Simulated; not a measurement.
# H_i (bond centre, by C) in SiC (F-43m), charge +1

Aim: the structure, spin and electronic states of H_i (bond centre, by C) in SiC (F-43m) with charge +1. The model is a cell of 54 host atoms with 1 H put in.

Method: plane-wave PAW DFT, r2SCAN; relaxation and single points of a defect supercell at fixed charge in a uniform background.

## (1) The structure

The cell holds 55 atoms: 27 Si, 27 C and 1 H. Cell: a = 9.242 Å, b = 9.242 Å, c = 9.242 Å, α = 60.0°, β = 60.0°, γ = 60.0°. It derives from SiC (space group F-43m). Nearest the centre at fractional (0.375, 0.375, 0.542): H55 at 0.00 Å, Si29 at 0.94 Å, C28 at 0.94 Å, C30 at 2.37 Å, C24 at 2.37 Å, C12 at 2.37 Å, Si33 at 2.37 Å, Si45 at 2.37 Å. The cell carries charge +1.

The host's dielectric constants go in as inputs: 7.01 for the electrons alone, 10.34 with the ions, computed on the host (DFPT, PBEsol, on the LDA cell), and a cell off the functional's own equilibrium shifts the ionic part.

The cell's shortest repeat is 9.2 Å.

## (2) Geometry, r2SCAN

Each atom starts 0.05 Å or so off its site in a random direction: a symmetric start keeps its symmetry, and would miss off-centre moves and Jahn–Teller distortions. Forces are taken on a 2×2×2 shifted mesh. The cell holds 1 electron fewer than the neutral one, with a uniform background that keeps it neutral on the whole.

Contents of qp1.relax/input.yaml:

```yaml
crystal:
  lattice:
    - [0.0, 6.53484224, 6.53484224]
    - [6.53484224, 0.0, 6.53484224]
    - [6.53484224, 6.53484224, 0.0]
  atoms:
    - { symbol: Si, position: [0.0, 0.0, 0.0] }
    - { symbol: C, position: [0.08333333, 0.08333333, 0.08333333] }
    - { symbol: Si, position: [0.0, 0.0, 0.33333333] }
    - { symbol: C, position: [0.08333333, 0.08333333, 0.41666667] }
    - { symbol: Si, position: [0.0, 0.0, 0.66666667] }
    - { symbol: C, position: [0.08333333, 0.08333333, 0.75] }
    - { symbol: Si, position: [0.0, 0.33333333, 0.0] }
    - { symbol: C, position: [0.08333333, 0.41666667, 0.08333333] }
    - { symbol: Si, position: [0.0, 0.33333333, 0.33333333] }
    - { symbol: C, position: [0.08333333, 0.41666667, 0.41666667] }
    - { symbol: Si, position: [0.0, 0.33333333, 0.66666667] }
    - { symbol: C, position: [0.08333333, 0.41666667, 0.75] }
    - { symbol: Si, position: [0.0, 0.66666667, 0.0] }
    - { symbol: C, position: [0.08333333, 0.75, 0.08333333] }
    - { symbol: Si, position: [0.0, 0.66666667, 0.33333333] }
    - { symbol: C, position: [0.08333333, 0.75, 0.41666667] }
    - { symbol: Si, position: [0.0, 0.66666667, 0.66666667] }
    - { symbol: C, position: [0.08333333, 0.75, 0.75] }
    - { symbol: Si, position: [0.33333333, 0.0, 0.0] }
    - { symbol: C, position: [0.41666667, 0.08333333, 0.08333333] }
    - { symbol: Si, position: [0.33333333, 0.0, 0.33333333] }
    - { symbol: C, position: [0.41666667, 0.08333333, 0.41666667] }
    - { symbol: Si, position: [0.33333333, 0.0, 0.66666667] }
    - { symbol: C, position: [0.41666667, 0.08333333, 0.75] }
    - { symbol: Si, position: [0.33333333, 0.33333333, 0.0] }
    - { symbol: C, position: [0.41666667, 0.41666667, 0.08333333] }
    - { symbol: Si, position: [0.33333333, 0.33333333, 0.33333333] }
    - { symbol: C, position: [0.41666667, 0.41666667, 0.41666667] }
    - { symbol: Si, position: [0.33333333, 0.33333333, 0.66666667] }
    - { symbol: C, position: [0.41666667, 0.41666667, 0.75] }
    - { symbol: Si, position: [0.33333333, 0.66666667, 0.0] }
    - { symbol: C, position: [0.41666667, 0.75, 0.08333333] }
    - { symbol: Si, position: [0.33333333, 0.66666667, 0.33333333] }
    - { symbol: C, position: [0.41666667, 0.75, 0.41666667] }
    - { symbol: Si, position: [0.33333333, 0.66666667, 0.66666667] }
    - { symbol: C, position: [0.41666667, 0.75, 0.75] }
    - { symbol: Si, position: [0.66666667, 0.0, 0.0] }
    - { symbol: C, position: [0.75, 0.08333333, 0.08333333] }
    - { symbol: Si, position: [0.66666667, 0.0, 0.33333333] }
    - { symbol: C, position: [0.75, 0.08333333, 0.41666667] }
    - { symbol: Si, position: [0.66666667, 0.0, 0.66666667] }
    - { symbol: C, position: [0.75, 0.08333333, 0.75] }
    - { symbol: Si, position: [0.66666667, 0.33333333, 0.0] }
    - { symbol: C, position: [0.75, 0.41666667, 0.08333333] }
    - { symbol: Si, position: [0.66666667, 0.33333333, 0.33333333] }
    - { symbol: C, position: [0.75, 0.41666667, 0.41666667] }
    - { symbol: Si, position: [0.66666667, 0.33333333, 0.66666667] }
    - { symbol: C, position: [0.75, 0.41666667, 0.75] }
    - { symbol: Si, position: [0.66666667, 0.66666667, 0.0] }
    - { symbol: C, position: [0.75, 0.75, 0.08333333] }
    - { symbol: Si, position: [0.66666667, 0.66666667, 0.33333333] }
    - { symbol: C, position: [0.75, 0.75, 0.41666667] }
    - { symbol: Si, position: [0.66666667, 0.66666667, 0.66666667] }
    - { symbol: C, position: [0.75, 0.75, 0.75] }
    - { symbol: H, position: [0.375, 0.375, 0.541667] }
  host:
    repeats: [3, 3, 3]
    atoms:
      - { symbol: Si, position: [0.0, 0.0, 0.0] }
      - { symbol: C, position: [0.25, 0.25, 0.25] }
total_charge: 1
basis:
  ecutwfc: 500
  xc_grid: 2
hamiltonian:
  xc: r2scan
kpoints:
  mp_grid: { grid: [2, 2, 2], shift: [0.5, 0.5, 0.5] }
scf:
  occupations: { method: fixed }
  max_iter: 60
output:
  forces: true
  charged_corrections:
    epsilon: 7.01
    static_epsilon: 10.34
    defect_position: [0.375, 0.375, 0.541667]
relax:
  f_tol: 0.02
  max_steps: 80
  random_displacement: { amplitude: 0.05, seed: 2478 }
checkpoint:
  write: "../qp1.relax.run"
  compress: false
  write_wavefunctions: true
  write_every: 100000
```

The run is started by

```console
$ dft run input.yaml --threads 4 --pin off --max-ram 7536MiB --backend cpu --events-out ev --progress --plain --runs-dir out
```

Numbers of over 12 decimals in the logs are rounded to 6 here.

Output:

```text
[... repeated set-up lines and file paths are left out, and long positions are rounded to six places ...]
Engine: dft, aarch64-unknown-linux-gnu
Pseudopotentials: kind: paw
Pseudopotential: Si, paw, valence charge 4, recommended cutoff 500 eV (meta_gga), Si.paw
Pseudopotential: C, paw, valence charge 4, recommended cutoff 500 eV (meta_gga), C.paw
Pseudopotential: H, paw, valence charge 1, recommended cutoff 500 eV (meta_gga), H.paw
Functional definition: r2SCAN
  parameter k0 = 0.174
  parameter k1 = 0.065
  parameter a1 = 4.9479
  exchange = r2scan_x(k0 = k0, k1 = k1, a1 = a1)
  correlation = r2scan_c
Crystal: 55 atoms, lattice volume = 558.130 Å³
Basis set: ecut = 500 eV, 14163 PW (Γ), exchange–correlation on 144×144×144 points (8 copies of the dense FFT grid, shifted against one another)
Bands: 163, of which v1, the nominal top of the filled ones, is band 108 counted from 1 (107 counted from 0)
Symmetry: 1 space group operations
k-points: 4 of 8 (time reversal used)
Non-local potential: Si, projectors of the file, l = 0: 2, l = 1: 2, l = 2: 2
Non-local potential: C, projectors of the file, l = 0: 2, l = 1: 2, l = 2: 1
Non-local potential: H, projectors of the file, l = 0: 2, l = 1: 1
PAW form: soft (Blöchl's): semilocal exchange-correlation on the pseudo side does not see the compensation charge
PAW frozen core: Si, regenerated for the run's functional (the file was generated under x = pbe(κ = 0.804, μ = 0.219515), c = pbe(β = 0.066725))
PAW frozen core: C, regenerated for the run's functional (the file was generated under x = pbe(κ = 0.804, μ = 0.219515), c = pbe(β = 0.066725))
PAW one-centre angular grid: Si, 302 points (default); XC on 160 Gauss nodes
PAW one-centre angular grid: C, 302 points (default); XC on 239 of its mesh's 2573 points in the sphere
PAW one-centre angular grid: H, 302 points (default); XC on 160 Gauss nodes
Initial density: superposition of atomic densities (neutral atoms scaled as one to the charged cell's electrons: chi_scale 0, normalization atom), corrected by the library's trained network
Initial wavefunctions: pseudopotential atomic-orbital guess
Functional: x = r2scan, c = r2scan; τ floored in thin density (d = 2e-4 eV/Å³)
SCF iter   1: F=—  HF=-24081.827021 eV  |F-HF|=—  |Δ(HF+E_count)|=         —  Δρ=1.30e-2  dr2=1.96e0  dr2_τ=5.51e0  ethr=1.77e-3  ⟨swp⟩=5.0  Hψ=2339  notcnv=0  defer=208
preconditioner: auto → Resta (q_TF=auto, 2.329 Å⁻¹)  ε∞=4.2  [insulator: Δε(μ)=2.241 eV  Ē_g=12.923 eV  n_scr=112 (ndim 8)  ℏωp=23.1 eV  f_vac=0.000  ε∞_Penn≈4.2]
SCF iter   2: F=—  HF=-24082.428077 eV  |F-HF|=—  |Δ(HF+E_count)|=   6.01e-1  Δρ=7.22e-3  dr2=3.74e-1  dr2_τ=1.13e-2  ethr=9.05e-4  ⟨swp⟩=2.8  Hψ=1131  notcnv=0  defer=208
SCF iter   3: F=—  HF=-24082.338954 eV  |F-HF|=—  |Δ(HF+E_count)|=   8.91e-2  Δρ=2.02e-3  dr2=1.55e-2  dr2_τ=1.62e-3  ethr=1.73e-4  ⟨swp⟩=3.0  Hψ=908  notcnv=0  defer=212
SCF iter   4: F=—  HF=-24082.338961 eV  |F-HF|=—  |Δ(HF+E_count)|=   7.61e-6  Δρ=4.86e-4  dr2=1.11e-3  dr2_τ=1.71e-4  ethr=7.18e-6  ⟨swp⟩=2.8  Hψ=902  notcnv=0  defer=212
SCF iter   5: F=—  HF=-24082.338804 eV  |F-HF|=—  |Δ(HF+E_count)|=   1.57e-4  Δρ=1.14e-4  dr2=5.81e-5  dr2_τ=7.79e-6  ethr=5.12e-7  ⟨swp⟩=2.0  Hψ=1043  notcnv=0  defer=212
SCF iter   6: F=-24082.338835 eV  HF=-24082.338835 eV  |F-HF|=8.55e-7  |Δ(HF+E_count)|=   3.05e-5  Δρ=2.57e-5  dr2=2.80e-6  dr2_τ=2.32e-7  ethr=4.63e-9  ⟨swp⟩=4.0  Hψ=1964  notcnv=0
SCF 1 converged in 6 iterations: F = -24082.338835 eV  dr2 = 2.80e-6
  greatest PAW one-centre occupation: 0.685 electrons in one spin orbital (limit 2), on the C atom at site 27 (counted from 0), in its partial waves of l = 0
relax step   1: F+E_penalty+E_count = -24082.33883548 eV  Δ(F+E_penalty+E_count) = +0.000e0 eV  max|allowed force component| = 1.658e1 eV/Å  Δτ_max = 0.0000 Å  (6 SCF iters, dr2 threshold 1.00e-5 eV, accepted)
[... the SCF cycles and remarks between the steps are left out from here to the last step ...]
relax step   2: F+E_penalty+E_count = -24087.24269566 eV  Δ(F+E_penalty+E_count) = -4.904e0 eV  max|allowed force component| = 8.112e0 eV/Å  Δτ_max = 0.1115 Å  (5 SCF iters, dr2 threshold 1.00e-4 eV, accepted)
relax step   3: F+E_penalty+E_count = -24089.71622382 eV  Δ(F+E_penalty+E_count) = -2.474e0 eV  max|allowed force component| = 3.399e0 eV/Å  Δτ_max = 0.1925 Å  (5 SCF iters, dr2 threshold 1.00e-4 eV, accepted)
relax step   4: F+E_penalty+E_count = -24090.19790196 eV  Δ(F+E_penalty+E_count) = -4.817e-1 eV  max|allowed force component| = 5.219e-1 eV/Å  Δτ_max = 0.2000 Å  (5 SCF iters, dr2 threshold 1.00e-4 eV, accepted)
relax step   5: F+E_penalty+E_count = -24090.31027899 eV  Δ(F+E_penalty+E_count) = -1.124e-1 eV  max|allowed force component| = 3.749e-1 eV/Å  Δτ_max = 0.2000 Å  (5 SCF iters, dr2 threshold 1.70e-5 eV, accepted)
relax step   6: F+E_penalty+E_count = -24090.37622275 eV  Δ(F+E_penalty+E_count) = -6.594e-2 eV  max|allowed force component| = 4.218e-1 eV/Å  Δτ_max = 0.1814 Å  (5 SCF iters, dr2 threshold 8.78e-6 eV, accepted)
relax step   7: F+E_penalty+E_count = -24090.45693125 eV  Δ(F+E_penalty+E_count) = -8.071e-2 eV  max|allowed force component| = 4.157e-1 eV/Å  Δτ_max = 0.2000 Å  (5 SCF iters, dr2 threshold 9.18e-5 eV, accepted)
relax step   8: F+E_penalty+E_count = -24090.49043421 eV  Δ(F+E_penalty+E_count) = -3.350e-2 eV  max|allowed force component| = 7.580e-1 eV/Å  Δτ_max = 0.1664 Å  (5 SCF iters, dr2 threshold 1.00e-4 eV, accepted)
relax step   9: F+E_penalty+E_count = -24090.52277153 eV  Δ(F+E_penalty+E_count) = -3.234e-2 eV  max|allowed force component| = 3.633e-1 eV/Å  Δτ_max = 0.2000 Å  (5 SCF iters, dr2 threshold 1.00e-4 eV, accepted)
relax step  10: F+E_penalty+E_count = -24090.52677934 eV  Δ(F+E_penalty+E_count) = -4.008e-3 eV  max|allowed force component| = 1.837e-1 eV/Å  Δτ_max = 0.0911 Å  (4 SCF iters, dr2 threshold 3.03e-5 eV, accepted)
relax step  11: F+E_penalty+E_count = -24090.52931014 eV  Δ(F+E_penalty+E_count) = -2.531e-3 eV  max|allowed force component| = 1.495e-2 eV/Å  Δτ_max = 0.0597 Å  (4 SCF iters, dr2 threshold 7.75e-6 eV, accepted)
iter 1 solved again at ethr=1.24e-9 eV; its pass at ethr=3.10e-3 eV (dr2=2.68e-6 eV) is discarded
SCF iter   1: F=—  HF=-24090.529310 eV  |F-HF|=—  |Δ(HF+E_count)|=         —  Δρ=2.63e-5  dr2=2.68e-6  dr2_τ=3.27e-7  ethr=1.24e-9  ⟨swp⟩=1.0  Hψ=1536  notcnv=0  defer=195
SCF iter   2: F=—  HF=-24090.529310 eV  |F-HF|=—  |Δ(HF+E_count)|=   5.75e-7  Δρ=1.50e-5  dr2=7.90e-7  dr2_τ=2.38e-8  ethr=1.24e-9  ⟨swp⟩=2.8  Hψ=878  notcnv=0  defer=195
SCF iter   3: F=-24090.529311 eV  HF=-24090.529311 eV  |F-HF|=1.69e-8  |Δ(HF+E_count)|=   4.95e-7  Δρ=3.37e-6  dr2=5.15e-8  dr2_τ=8.86e-9  ethr=4.63e-11  ⟨swp⟩=3.0  Hψ=2181  notcnv=0
SCF 12 converged in 3 iterations: F = -24090.529311 eV  dr2 = 5.15e-8
relax step  12: F+E_penalty+E_count = -24090.52931071 eV  Δ(F+E_penalty+E_count) = -5.716e-7 eV  max|allowed force component| = 1.529e-2 eV/Å  Δτ_max = 0.0000 Å  (3 SCF iters, accepted)
NSCF: frozen V_eff on 4 k-points
the band table was solved once a step of the walk had ended and its energy, with any forces and stress, was formed, with the checks that follow a solve (3606 applications of the Hamiltonian). They found nothing against the state; [...]
iter 1 solved again at ethr=2.39e-11 eV; its pass at ethr=3.10e-3 eV (dr2=5.16e-8 eV) is discarded
SCF iter   1: F=—  HF=-24090.529311 eV  |F-HF|=—  |Δ(HF+E_count)|=         —  Δρ=3.37e-6  dr2=5.15e-8  dr2_τ=8.85e-9  ethr=2.39e-11  ⟨swp⟩=1.0  Hψ=1820  notcnv=0
SCF iter   2: F=-24090.529311 eV  HF=-24090.529311 eV  |F-HF|=1.11e-8  |Δ(HF+E_count)|=   1.52e-8  Δρ=1.95e-6  dr2=1.62e-8  dr2_τ=4.68e-10  ethr=2.39e-11  ⟨swp⟩=3.0  Hψ=1532  notcnv=0
SCF 13 converged in 2 iterations: F = -24090.529311 eV  dr2 = 1.62e-8
NSCF: frozen V_eff on 4 k-points
the band table was solved once a step of the walk had ended and its energy, with any forces and stress, was formed, with the checks that follow a solve (2347 applications of the Hamiltonian). They found nothing against the state; [...]
SCF converged after 2 iterations
Free energy (F): -24090.529311 eV
Harris-Foulkes:  -24090.529311 eV  (|F-HF|=1.11e-8)
Internal energy: -24090.529311 eV  (E = F + TS)
E sigma→0 (E₀):  -24090.529311 eV
Fermi energy:    9.296772 eV
--- Per-component energies (eV) ---
  E_band       = 686.022449
  E_kinetic    = 3674.914138
  E_local      = -2805.149670  (includes V_loc(G=0)·N_el)
  E_nonlocal   = 1358.028210
  E_hartree    = 878.908927
  E_xc         = -2736.456174
  E_vxc        = -3203.150023  (∫ρ·V_xc dr)
  E_paw        = -16747.704744  (= ΣΔE_a)
  E_vpaw       = -246.872120  (= ΣTr[D̂ρ^β])
  E_aug_tail   = -0.000210  (compensation charges beyond the density's cutoff)
  E_vtau       = 150.434241  (kinetic-family band-sum trace: ∫τ·v_τ [+ j·A + Jᵃ·Aᵃ] dr)
  E_ewald      = -7710.337206
  E_core_change = -2.732581  (= ΣΔE_core)
  E_smearing   = -0.000000  (= −TS)
  E_closure    = 0.000000  (closes the sum)
  E_deformation_potential = 18.146029  (in the stress; not in F)
  Σ components = -24090.529311   (vs F -24090.529311, Δ=0.00e0)
--- Forces (eV/Å), atoms counted from 1 ---
  atom   1  Si    -0.00111038    -0.00234685     0.00043623
  atom   2  C      0.00353146     0.00119363    -0.00157586
  [... 9 atoms left out ...]
  atom  12  C      0.00030493     0.00312622     0.00310262
  [... 11 atoms left out ...]
  atom  24  C      0.00615002     0.00657634    -0.00341558
  [... 2 atoms left out ...]
  atom  27  Si     0.00111432     0.00439857    -0.01169418
  atom  28  C      0.00098865    -0.00009837     0.00832140
  atom  29  Si    -0.00842666    -0.00225799    -0.00848583
  atom  30  C      0.00110114     0.00423959     0.00486285
  [... 2 atoms left out ...]
  atom  33  Si     0.00086033     0.00209667    -0.00140414
  [... 11 atoms left out ...]
  atom  45  Si     0.00278944     0.00192731    -0.00989851
  [... 1 atom left out ...]
  atom  47  Si    -0.00041215    -0.00647710    -0.00629895
  [... 7 atoms left out ...]
  atom  55  H      0.00269891    -0.01556050     0.01170830
  max |Σ_I F_I| component: 1.42e-2 eV/Å
--- Charged-cell corrections in eV (Makov–Payne, q = +1.000 e, ε = 10.340) ---
  F (periodic)     = -24090.529311  (uncorrected; the corrections below are reported, never added to it)
  E_corr1          = +0.244266  (monopole, q²α_M/2εL)
  F Makov-Payne    = -24090.285045  (F + E_corr1; no measured alignment; for a localised charge, not one spread in a band: unchecked)
  no potential alignment in this run, which stands beside a crystal: run the host's input off dft write-host-input, and read the two finished runs by dft place-levels (neither reads a slab, a wire or a sheet, whose cell leaves a vacuum)
--- Band table (eV) ---
  k-point 0: bands = ["-6.8733", "-5.9104", "-5.3238", "-4.8750", [... 155 left out ...] "17.9052", "18.3289", "18.4048", "18.4127"]
  k-point 1: bands = ["-6.6439", "-6.0543", "-5.6881", "-5.3238", [... 155 left out ...] "18.0078", "18.0432", "18.0572", "18.2183"]
  [... further k-points left out ...]
--- Relaxed structure (12 steps of the walk, 12 accepted, 0 SCFs on fresh bases) ---
  F+E_penalty+E_count = -24090.52931071 eV   max|allowed force component| = 1.529e-2 eV/Å
  atoms:
    - { symbol: Si, position: [-0.001840, 0.002596, 0.000556] }
    - { symbol: C, position: [0.081841, 0.085110, 0.084449] }
    [... 9 atoms left out ...]
    - { symbol: C, position: [0.080447, 0.420422, 0.751204] }
    [... 11 atoms left out ...]
    - { symbol: C, position: [0.414158, 0.086975, 0.751667] }
    [... 2 atoms left out ...]
    - { symbol: Si, position: [0.326259, 0.336500, 0.324082] }
    - { symbol: C, position: [0.420552, 0.411819, 0.417260] }
    - { symbol: Si, position: [0.324931, 0.336605, 0.683866] }
    - { symbol: C, position: [0.416135, 0.420748, 0.751815] }
    [... 2 atoms left out ...]
    - { symbol: Si, position: [0.328270, 0.671533, 0.335021] }
    [... 11 atoms left out ...]
    - { symbol: Si, position: [0.675979, 0.335130, 0.328524] }
    [... 1 atom left out ...]
    - { symbol: Si, position: [0.666772, 0.335507, 0.667230] }
    [... 7 atoms left out ...]
    - { symbol: H, position: [0.436151, 0.268882, 0.486475] }
```

Elapsed: 4.2 min, on 4 threads of Arm Neoverse V1, shared host; peak memory 2.8 GiB; 16 min of CPU time.

Relaxation path:

```
step  energy less that of the first step (eV)  largest force component (eV/Å)
   1                                   0.0000                         16.5812
   2                                  -4.9039                          8.1123
   3                                  -7.3774                          3.3992
   4                                  -7.8591                          0.5219
   5                                  -7.9714                          0.3749
   6                                  -8.0374                          0.4218
   7                                  -8.1181                          0.4157
   8                                  -8.1516                          0.7580
   9                                  -8.1839                          0.3633
  10                                  -8.1879                          0.1837
  11                                  -8.1905                          0.0150
  12                                  -8.1905                          0.0153
```

The atoms that moved most (Å, from the sites as typed, ahead of the random displacement, the mean shift of all atoms taken out):

```
atom      dx      dy      dz  length
 H55  -1.056   0.044  -0.294   1.097
Si29   0.132   0.063  -0.034   0.150
Si27  -0.041  -0.102  -0.026   0.113
Si45  -0.021   0.034   0.072   0.083
 C28  -0.029   0.034  -0.007   0.046
 C30   0.037   0.013   0.023   0.045
Si33   0.041  -0.017  -0.002   0.045
Si17   0.036  -0.003   0.004   0.037
```

The largest force component ends at 0.0153 eV/Å, within the tolerance of 0.02 eV/Å. The energy fell by 8.19 eV, counted from the randomly displaced start.

Neighbours of H55 at the end:

```
atom  distance (Å)
 C28         1.110
Si29         1.844
Si27         1.904
 C24         2.144
Si45         2.155
 C22         2.202
 C40         2.441
Si23         2.543
```

(Continued in part 2 of 2.)

[Logs are printed without paths, hosts, clocks, repeated set-up lines and the standing remarks that a program may print on its own settings, such as how far it seeks lower states.]

[Hosts, paths, dates, database ids (printed as entryN), source tags and the programs' standing remarks are cut or masked in the printed files.]

[A defect's name tells the site on which it was built; relaxed atoms can leave that site.]

[For some hosts the program warned that the k-mesh of the response run may be too coarse for force constants and the static dielectric constant; such warnings are not shown here.]
